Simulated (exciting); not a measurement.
The O K edge of atom 3 in KTaO3, space group Pm-3m, with 2 Ta at 1.99 Å (linear, site symmetry 4/mmm), was computed at 2 levels: exchange and screened direct term (singlet BSE) and independent particles. Common settings: exciting, all-electron LAPW+lo, PBEsol, 4×4×4 shifted k points, 34 conduction bands, |G+q| up to 3 bohr⁻¹, full RPA screening with nempty = 58, Lorentzian half width 0.45 eV.

Energy from the Kohn–Sham onset, core level to the lowest empty state found on the meshes used; all runs on one relative scale:

| E (eV) | run 1 | run 2 |
| --- | --- | --- |
| -4.0 | 0.04 | 0.02 |
| -3.5 | 0.05 | 0.02 |
| -3.0 | 0.06 | 0.03 |
| -2.5 | 0.08 | 0.03 |
| -2.0 | 0.11 | 0.04 |
| -1.5 | 0.17 | 0.04 |
| -1.0 | 0.30 | 0.06 |
| -0.5 | 0.70 | 0.08 |
| 0.0 | 1.30 | 0.14 |
| 0.5 | 1.18 | 0.28 |
| 1.0 | 1.62 | 0.30 |
| 1.5 | 1.35 | 0.36 |
| 2.0 | 0.65 | 0.58 |
| 2.5 | 0.44 | 1.17 |
| 3.0 | 0.35 | 1.20 |
| 3.5 | 0.38 | 0.84 |
| 4.0 | 0.60 | 0.58 |
| 4.5 | 1.11 | 0.35 |
| 5.0 | 1.14 | 0.32 |
| 5.5 | 1.22 | 0.42 |
| 6.0 | 1.49 | 0.55 |
| 6.5 | 1.60 | 0.61 |
| 7.0 | 1.64 | 0.79 |
| 7.5 | 1.43 | 0.97 |
| 8.0 | 1.25 | 1.09 |
| 8.5 | 0.92 | 1.29 |
| 9.0 | 0.70 | 1.51 |
| 9.5 | 0.63 | 1.34 |
| 10.0 | 0.59 | 1.21 |
| 10.5 | 0.72 | 0.90 |
| 11.0 | 0.74 | 0.79 |
| 11.5 | 0.77 | 0.83 |
| 12.0 | 0.81 | 0.79 |
| 12.5 | 0.65 | 0.81 |
| 13.0 | 0.56 | 1.15 |
| 13.5 | 0.43 | 1.26 |
| 14.0 | 0.31 | 1.06 |
| 14.5 | 0.24 | 0.79 |
| 15.0 | 0.20 | 0.56 |
| 15.5 | 0.19 | 0.41 |
| 16.0 | 0.22 | 0.33 |
| 16.5 | 0.24 | 0.30 |
| 17.0 | 0.29 | 0.29 |
| 17.5 | 0.34 | 0.30 |
| 18.0 | 0.46 | 0.31 |
| 18.5 | 0.57 | 0.36 |
| 19.0 | 0.54 | 0.47 |
| 19.5 | 0.57 | 0.50 |
| 20.0 | 0.67 | 0.51 |
| 20.5 | 0.48 | 0.75 |
| 21.0 | 0.38 | 0.88 |
| 21.5 | 0.32 | 0.76 |
| 22.0 | 0.25 | 0.68 |
| 22.5 | 0.22 | 0.51 |
| 23.0 | 0.19 | 0.42 |
| 23.5 | 0.16 | 0.35 |
| 24.0 | 0.13 | 0.27 |
| 24.5 | 0.11 | 0.20 |
| 25.0 | 0.11 | 0.15 |
| 25.5 | 0.15 | 0.14 |

Q: Which run is which, and why?

Run 1: exchange and screened direct term (singlet BSE); highest local maximum in the window at 1.1 eV. Run 2: independent particles; highest local maximum in the window at 9.0 eV. The attractive direct term pulls weight down: the curves pass 0.25 at -1.1 and 0.4 eV in the order of the runs. Fine structure above the first lines is partly noise of the 64-point mesh.

Wall times in the study that this comes from, which may hold more runs than are used here (exciting, PBEsol, LAPW, KTaO3, 5 atoms, k-mesh 4×4×4), on shared hosts:

| run | empty bands | hardware | runs | wall time |
| --- | --- | --- | --- | --- |
| SCF | – | 2 MPI ranks of Arm Neoverse V1 | 2 | 1.7 to 1.9 min each |
| core-level BSE | 34 | 2 MPI ranks of Arm Neoverse V1 | 1 | 36 min |
| independent-particle core spectrum, from stored matrix elements | 34 | 2 threads of Arm Neoverse V1 | 1 | 3 s |

Each time is that of one step. Some steps read the files of earlier runs, which need not all be listed here.

[Hosts, paths, dates, database ids (printed as entryN), source tags and the programs' standing remarks are cut or masked in the printed files.]
